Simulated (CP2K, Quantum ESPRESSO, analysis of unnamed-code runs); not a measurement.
# Levels of V_O (site 2) in SiO2 (P3_221), rung by rung (CP2K)

We place the charge-transition levels of V_O (site 2) in SiO2 (P3_221) with atom-centred orbitals, then repeat the energies at other levels of method to see what holds. Model: a cell of 72 host atoms with 1 O taken out.

Program: CP2K 2026.2. Level of theory: CP2K Gaussian and plane waves DFT, PBEsol, SR-DZVP basis, GTH potentials; charged supercells in a uniform background, point-charge correction with alignment at far sites; energies and band edges count from a defect-free reference that was run again at each level. Results are calculated unless marked as measured.

### 1. Set-up

The cell holds 71 atoms: 24 Si and 47 O. Cell: a = 9.833 Å, b = 8.516 Å, c = 10.863 Å, α = 90.0°, β = 90.0°, γ = 90.0°. It derives from SiO2 (space group P3_221). Nearest the centre at fractional (0.384, 0.641, 0.387): Si6 at 1.63 Å, Si21 at 1.63 Å, O10 at 2.63 Å, O44 at 2.64 Å, O8 at 2.65 Å, O29 at 2.68 Å, O68 at 2.69 Å, O52 at 2.69 Å.

Screening for the image-charge correction: ε∞ = (2.46, 2.46, 2.49), ε0 = (4.57, 4.57, 4.79), from a response run on this crystal (DFPT, PBEsol, Quantum ESPRESSO) at that run's own cell.

The cell's shortest repeat is 8.5 Å.

The lattice is that of the generated start and is not relaxed at this level, so the cell is under some stress. The defect cells started from host positions that belonged to a slightly different cell and were relaxed from there (far atoms can keep part of that offset, which is not corrected); the defect-free reference was therefore run again, with its atoms relaxed in this cell from the symmetric sites after random displacements of about 0.02 Å, and all energies, band edges, site potentials and the largest displacements by state count from it. The distances above are those of the first positions.

### 2. Band edges

Levels are counted from the valence top, which comes from the defect-free supercell, zone centre alone; the energy of the host comes from the defect-free supercell at the defects' own k-points, so that the host's part of the sampling error cancels.

The reference run again (same program, basis, grids and k-point as the defect cells; input and log not shown here) gives a total energy of -23541.472 eV, 0.892 eV below the mismatched cell, a highest filled level at 1.468 eV and a lowest empty one at 8.101 eV on its own zero.

The gap at this level is 6.63 eV. The plane-wave run of the sampling test gives 5.89 eV with the same functional, on its own k-points and positions; whether basis, potentials, k-points or positions make the difference was not traced.

Test of the sampling: at the zone centre alone the host's energy lies under 1 meV an atom above its value on a dense mesh of the primitive cell, both taken in plane waves, close enough for the relaxations.

### 3. Relaxing each charge state

Each state starts from the atoms near the defect displaced at random, so that no symmetry of the ideal site is imposed. An odd electron count needs spin polarisation, and the total moment is held fixed to keep the state apart from its neighbours in spin. Basis functions without a nucleus stand at the vacant site, for electrons that may collect there. Charge +1 is shown in full.

The input, defect.inp:

```
&GLOBAL
  PROJECT defect
  RUN_TYPE GEO_OPT
  PRINT_LEVEL LOW
&END GLOBAL
&FORCE_EVAL
  METHOD QS
  &DFT
    BASIS_SET_FILE_NAME BASIS_MOLOPT
    POTENTIAL_FILE_NAME GTH_POTENTIALS
    UKS T
    MULTIPLICITY 2
    CHARGE 1
    &MGRID
      CUTOFF 500
      REL_CUTOFF 45
      NGRIDS 5
    &END MGRID
    &QS
      METHOD GPW
      EPS_DEFAULT 1.0E-10
      EXTRAPOLATION USE_PREV_P
    &END QS
    &SCF
      SCF_GUESS ATOMIC
      EPS_SCF 1.0E-5
      MAX_SCF 150
      ADDED_MOS 16 16
      CHOLESKY OFF
      EPS_EIGVAL 1.0E-7
      &DIAGONALIZATION ON
        ALGORITHM STANDARD
      &END DIAGONALIZATION
      &MIXING ON
        METHOD BROYDEN_MIXING
        ALPHA 0.2
        BETA 1.5
        NBUFFER 8
      &END MIXING
      &SMEAR ON
        METHOD FERMI_DIRAC
        ELECTRONIC_TEMPERATURE [K] 116.045
        FIXED_MAGNETIC_MOMENT 1
      &END SMEAR
    &END SCF
    &XC
      &XC_FUNCTIONAL
        &GGA_X_PBE_SOL
        &END GGA_X_PBE_SOL
        &GGA_C_PBE_SOL
        &END GGA_C_PBE_SOL
      &END XC_FUNCTIONAL
    &END XC
    &PRINT
      &KPOINTS ON
      &END KPOINTS
      &MULLIKEN ON
        &EACH
          QS_SCF 0
          GEO_OPT 0
          CELL_OPT 0
          MD 0
        &END EACH
        ADD_LAST NUMERIC
      &END MULLIKEN
      &MO ON
        ENERGIES T
        OCCUPATION_NUMBERS T
        &EACH
          QS_SCF 0
          GEO_OPT 0
          CELL_OPT 0
          MD 0
        &END EACH
        ADD_LAST NUMERIC
      &END MO
      &E_DENSITY_CUBE ON
        STRIDE 2 2 2
        &EACH
          QS_SCF 0
          GEO_OPT 0
          CELL_OPT 0
          MD 0
        &END EACH
        ADD_LAST NUMERIC
      &END E_DENSITY_CUBE
      &V_HARTREE_CUBE ON
        STRIDE 2 2 2
        &EACH
          QS_SCF 0
          GEO_OPT 0
          CELL_OPT 0
          MD 0
        &END EACH
        ADD_LAST NUMERIC
      &END V_HARTREE_CUBE
    &END PRINT
  &END DFT
  &SUBSYS
    &CELL
      A 9.8331156000 0.0000000000 0.0000000000
      B 0.0000000000 8.5157280000 0.0000000000
      C 0.0000000000 0.0000000000 10.8632506000
      PERIODIC XYZ
    &END CELL
    &COORD
      Si  1.3602012775 6.1719647092 1.7964373313
      Si  3.7974071434 2.0069591622 1.7897945865
      Si  1.3460820139 2.3065120000 0.0324669500
      Si  3.7720911549 6.5797068080 0.0378084537
      Si  2.2908625728 -0.0047358835 3.6571813277
      Si  4.7198802884 4.2427292584 3.6786201599
      O   1.3728044977 7.2816245342 3.0542475120
      O   3.7703892580 3.1153852586 3.0278257336
      O   0.8088779615 3.7129442745 4.9030111918
      O   3.1945729391 7.9078586126 4.8301088668
      O   0.4123300139 1.7497390000 1.2507619500
      O   2.8669010766 6.0174165447 1.2337478871
      O   1.3340340139 1.2297220000 4.1971379500
      O   0.4071710139 6.7453290000 0.6051889500
      O   2.8524510139 2.5227270000 0.6093149500
      O   0.8503883551 4.7559507193 2.3759043160
      O   3.2500558192 0.5741032082 2.4609333691
      Si  1.3427817329 6.2171455272 7.1837609284
      Si  3.7887120139 1.9802900000 7.2327119500
      Si  1.3168861262 2.3170864350 5.4655686747
      Si  3.7726817932 6.4835622513 5.4155365974
      Si  2.2776000139 0.0381500000 9.0315239500
      Si  4.7282710139 4.2609990000 9.0299989500
      O   1.3238090139 7.2963510000 8.4538539500
      O   3.7767920139 3.0725660000 8.4502549500
      O   0.8054910139 3.7272910000 10.2463759500
      O   3.2128470139 7.9462470000 10.2592939500
      O   0.4137900139 1.7498020000 6.6523049500
      O   2.8790223895 5.9618641672 6.6943052542
      O   1.3285810139 1.2356940000 9.5983509500
      O   3.7819620139 5.4608860000 9.5982019500
      O   0.4637262773 6.7527041991 6.0208454087
      O   2.8804085849 2.4861615836 5.9882104657
      O   0.7697110139 4.7905690000 7.8001359500
      O   3.2252010139 0.5613870000 7.8069209500
      Si  6.2736422227 6.2083057526 1.8538810498
      Si  8.6679230139 1.9866720000 1.8356109500
      Si  6.2316810139 2.3089180000 0.0326499500
      Si  8.6584390139 6.5163180000 0.0295789500
      Si  7.1755960139 0.0379540000 3.6300739500
      Si  9.6149477816 4.2838975412 3.6747285869
      O   6.1797899977 7.3095283949 3.0625261931
      O   8.6668890139 3.0756380000 3.0546949500
      O   5.6142426647 3.7252783422 4.8644252076
      O   8.1140220139 7.9494350000 4.8554199500
      O   5.2983270139 1.7488280000 1.2522319500
      O   7.7351120139 5.9682440000 1.2595539500
      O   6.2320680139 1.2380390000 4.1987169500
      O   8.6877130139 5.4639350000 4.2005449500
      O   5.3024259181 6.7085350097 0.6318851527
      O   7.7401820139 2.5343620000 0.6072399500
      O   5.6387354282 4.8114168090 2.3764944867
      O   8.1211260139 0.5610450000 2.4054229500
      Si  6.2294416906 6.2133442177 7.2767465239
      Si  8.6657510139 1.9804850000 7.2312959500
      Si  6.2408919945 2.3108622093 5.3850294506
      Si  8.6759750139 6.5354170000 5.4326169500
      Si  7.1764650139 0.0344380000 9.0300989500
      Si  9.5976660139 4.2495980000 9.0316919500
      O   6.2262390139 7.2926510000 8.4478109500
      O   8.6362940139 3.0677310000 8.4529039500
      O   5.6644570139 3.7238200000 10.2568529500
      O   8.1167780139 7.9407910000 10.2527129500
      O   5.2965730139 1.7474560000 6.6546379500
      O   7.7454550139 5.9703980000 6.6529889500
      O   6.2349800139 1.2363380000 9.5996379500
      O   8.6290080139 5.4235750000 9.6125469500
      O   5.2624225443 6.7171885554 5.9864981815
      O   7.7399430139 2.5296780000 6.0025969500
      O   5.6531318768 4.8071217065 7.8423305529
      O   8.1208840139 0.5559920000 7.8039389500
      Og 3.7801970139 5.4585520000 4.2009279500
    &END COORD
    &KIND Og
      ELEMENT O
      BASIS_SET DZVP-MOLOPT-SR-GTH-q6
      GHOST T
    &END KIND
    &KIND Si
      BASIS_SET DZVP-MOLOPT-SR-GTH-q4
      POTENTIAL GTH-PBE-q4
    &END KIND
    &KIND O
      BASIS_SET DZVP-MOLOPT-SR-GTH-q6
      POTENTIAL GTH-PBE-q6
    &END KIND
    &PRINT
      &ATOMIC_COORDINATES ON
      &END ATOMIC_COORDINATES
      &CELL ON
      &END CELL
    &END PRINT
  &END SUBSYS
  &PRINT
    &FORCES ON
    &END FORCES
  &END PRINT
&END FORCE_EVAL
&MOTION
  &GEO_OPT
    OPTIMIZER BFGS
    MAX_ITER 80
    MAX_FORCE [eV*angstrom^-1] 0.04
    RMS_FORCE [eV*angstrom^-1] 0.04
    MAX_DR 5.0E-2
    RMS_DR 3.0E-2
  &END GEO_OPT
  &CONSTRAINT
    &FIXED_ATOMS
      LIST 72
    &END FIXED_ATOMS
  &END CONSTRAINT
  &PRINT
    &TRAJECTORY ON
    &END TRAJECTORY
    &CELL ON
    &END CELL
    &FORCES ON
    &END FORCES
    &RESTART OFF
    &END RESTART
    &RESTART_HISTORY OFF
    &END RESTART_HISTORY
  &END PRINT
&END MOTION
```

Run with:

```
> OMP_NUM_THREADS=1 cp2k.psmp -i defect.inp -o defect.out
```

Numbers of over 12 decimals in the logs are rounded to 6 here.

Log:

```text
CP2K| version string:                                       CP2K version 2026.2
 CP2K| Input file name                                                defect.inp

[...]
GLOBAL| Basis set file name                                        BASIS_MOLOPT
 GLOBAL| Potential file name                                      GTH_POTENTIALS
[...]
GLOBAL| Project name                                                     defect
 GLOBAL| Run type                                                        GEO_OPT
[...]
GLOBAL| Total number of message passing processes                             1
 GLOBAL| Number of threads for this process                                    1
[...]
CELL| Volume [angstrom^3]:                                           909.646650
 CELL| Vector a [angstrom]:       9.833     0.000     0.000   |a| =     9.833116
 CELL| Vector b [angstrom]:       0.000     8.516     0.000   |b| =     8.515728
 CELL| Vector c [angstrom]:       0.000     0.000    10.863   |c| =    10.863251
 CELL| Angle (b,c), alpha [degree]:                                    90.000000
 CELL| Angle (a,c), beta  [degree]:                                    90.000000
 CELL| Angle (a,b), gamma [degree]:                                    90.000000
 CELL| Numerically orthorhombic:                                             YES
 CELL| Periodicity                                                           XYZ

[...]
TOTAL NUMBERS AND MAXIMUM NUMBERS

  Total number of            - Atomic kinds:                                   3
                             - Atoms:                                         72
                             - Shell sets:                                    72
                             - Shells:                                       360
                             - Primitive Cartesian functions:                336
                             - Cartesian basis functions:                   1008
                             - Spherical basis functions:                    936

  Maximum angular momentum of- Orbital basis functions:                        2
                             - Local part of the GTH pseudopotential:          2
                             - Non-local part of the GTH pseudopotential:      2

 MODULE QUICKSTEP: ATOMIC COORDINATES IN ANGSTROM

   Atom Kind Element         X             Y             Z       Z(eff)     Mass
[... as in the input ...]

 SCF PARAMETERS         Density guess:                                    ATOMIC
                        --------------------------------------------------------
                        max_scf:                                             150
                        max_scf_history:                                       0
                        max_diis:                                              4
                        --------------------------------------------------------
                        eps_scf:                                        1.00E-05
                        eps_scf_history:                                0.00E+00
                        eps_diis:                                       1.00E-01
                        eps_eigval:                                     1.00E-07
                        --------------------------------------------------------
                        level_shift [a.u.]:                             0.000000
                        added MOs                                        16   16
                        --------------------------------------------------------
                        Mixing method:                            BROYDEN_MIXING
                                                charge density mixing in g-space
                        --------------------------------------------------------
                        Smear method:                                FERMI_DIRAC
                        Electronic temperature [K]:                        116.0
                        Electronic temperature [a.u.]:                  3.67E-04
                        Accuracy threshold:                             1.00E-10
                        Fixed magnetic moment set to:                        1.0
                        --------------------------------------------------------
                        No outer SCF

 BFGS| Use rational function optimization for step estimation:                NO
 BFGS| Use model Hessian for initial guess:                                  YES
 BFGS| Restart Hessian:                                                       NO
 BFGS| Trust radius:                                                       0.472

[...]
***                     STARTING GEOMETRY OPTIMIZATION                      ***
 ***                                   BFGS                                  ***
[...]
Extrapolation method: initial_guess

 Spin 1

 Number of electrons:                                                        189
 Number of occupied orbitals:                                                189
 Number of molecular orbitals:                                               205

 Spin 2

 Number of electrons:                                                        188
 Number of occupied orbitals:                                                188
[...]
OPT| **************************************************************************

[...]
***                    GEOMETRY OPTIMIZATION COMPLETED                      ***
[...]
write_final_structure: Optimization converged, writing XYZ file gladly:
  defect-FINAL-1_15.xyz

 write_final_structure: Optimization converged, writing CIF file gladly:
  defect-FINAL-1_15.cif

 write_final_structure: Done!

                    Reevaluating energy at the minimum

 Extrapolation method: previous_p

 Spin 1

 Number of electrons:                                                        189
 Number of occupied orbitals:                                                189
 Number of molecular orbitals:                                               205

 Spin 2

 Number of electrons:                                                        188
 Number of occupied orbitals:                                                188
 Number of molecular orbitals:                                               204

 Number of orbital functions:                                                936
 Number of independent orbital functions:                                    936

 SCF WAVEFUNCTION OPTIMIZATION

  Step     Update method    Convergence         Total energy    Change
  ------------------------------------------------------------------------------
     1 Broy./Diag. 0.20E+00     0.00000672      -849.1165969822 -8.49E+02

  *** SCF run converged in     1 steps ***

  Electronic density on regular grids:       -376.9999999985        0.0000000015
  Core density on regular grids:              377.9999999761       -0.0000000239
  Total charge density on r-space grids:        0.9999999776
  Total charge density g-space grids:           0.9999999776

  Overlap energy of the core charge distribution:               6.54754e-07
  Self energy of the core charge distribution:              -2197.923551
  Core Hamiltonian energy:                                    617.241781
  Hartree energy:                                             926.404039
  Exchange-correlation energy:                               -194.838866
  Electronic entropic energy:                                  -0.000000
  Fermi energy:                                                 0.167319

  Total energy:                                              -849.116597
  Total energy (extrapolated to T->0):                       -849.116597

 MO| ALPHA EIGENVALUES AND OCCUPATION NUMBERS
 MO|
 MO|  Index      Eigenvalue [a.u.]        Eigenvalue [eV]             Occupation
 [... lower levels ...]
 MO|    180               0.041686               1.134326               1.000000
 MO|    181               0.042707               1.162120               1.000000
 MO|    182               0.043550               1.185053               1.000000
 MO|    183               0.043738               1.190175               1.000000
 MO|    184               0.046732               1.271645               1.000000
 MO|    185               0.049479               1.346379               1.000000
 MO|    186               0.051812               1.409869               1.000000
 MO|    187               0.052080               1.417160               1.000000
 MO|    188               0.053490               1.455529               1.000000
 MO|    189               0.077111               2.098305               1.000000
[...]
MO| Sum:                                                             189.000000
 MO| E(Fermi):            0.219725 a.u.          5.979010 eV
 MO| Band gap:            0.154331 a.u.          4.199552 eV

 MO| BETA EIGENVALUES AND OCCUPATION NUMBERS
 MO|
 MO|  Index      Eigenvalue [a.u.]        Eigenvalue [eV]             Occupation
 [... lower levels ...]
[...]
MO|    200               0.362930               9.875821               0.000000
 MO|    201               0.368612              10.030450               0.000000
 MO|    202               0.371995              10.122497               0.000000
 MO|    203               0.377663              10.276740               0.000000
 MO|    204               0.380585              10.356242               0.000000
 MO| Sum:                                                             188.000000
 MO| E(Fermi):            0.114913 a.u.          3.126952 eV
 MO| Band gap:            0.073054 a.u.          1.987892 eV

  Integrated spin density:                                          1.0000000000
  Integrated absolute spin density:                                 1.0394590672

 The sum of alpha and beta density is written in Cube    file format to the file:

 defect-ELECTRON_DENSITY-1_15.cube

 The spin density is written in Cube    file format to the file:

 defect-SPIN_DENSITY-1_15.cube

 !-----------------------------------------------------------------------------!
                     Mulliken Population Analysis

 #  Atom  Element  Kind  Atomic population (alpha,beta) Net charge  Spin moment
       1     Si       1         1.558476     1.558495     0.883029    -0.000019
       2     Si       1         1.551498     1.543615     0.904887     0.007883
       3     Si       1         1.548540     1.548355     0.903105     0.000185
       4     Si       1         1.549498     1.549105     0.901397     0.000394
       5     Si       1         1.556699     1.554609     0.888693     0.002090
       6     Si       1         1.717798     1.396235     0.885968     0.321563
       7     O        2         3.215003     3.214921    -0.429924     0.000082
       8     O        2         3.223048     3.209042    -0.432089     0.014006
       9     O        2         3.221334     3.220927    -0.442261     0.000407
      10     O        2         3.216165     3.179251    -0.395415     0.036914
[...]
68     O        2         3.229064     3.185037    -0.414101     0.044026
      69     O        2         3.216439     3.215154    -0.431593     0.001285
      70     O        2         3.217688     3.217493    -0.435181     0.000195
      71     O        2         3.219428     3.219368    -0.438796     0.000059
      72     O        3         0.154700     0.008261    -0.162961     0.146439
 # Total charge and spin      189.000000   188.000000     1.000000     1.000000

 !-----------------------------------------------------------------------------!

 ENERGY| Total FORCE_EVAL ( QS ) energy [hartree]           -849.116597
```

Elapsed: 58 min, on 1 thread of Arm Neoverse V1, shared host; peak memory 2.8 GiB.

The trajectory file begins after the first move, so step 0 below is not the start; the moves count from the displaced start. The last entry is the final structure solved once more.

[end of part 1 of 3]

[Logs are printed without paths, hosts, clocks, repeated set-up lines and the standing remarks that a program may print on its own settings, such as how far it seeks lower states.]

[Hosts, paths, dates, database ids (printed as entryN), source tags and the programs' standing remarks are cut or masked in the printed files.]

[For some hosts the program warned that the k-mesh of the response run may be too coarse for force constants and the static dielectric constant; such warnings are not shown here.]

[Charge tables in the logs are Mulliken or Hirshfeld populations, whose sizes and signs can differ; where basis functions stand at a vacancy, SIESTA counts their charge against the missing atom's valence.]

[In relaxation paths of CP2K, step 0 can be the structure after the first move, since the trajectory file begins there, and the last row can be the final structure solved once more.]

[This study's Quantum ESPRESSO runs used version 7.5.]
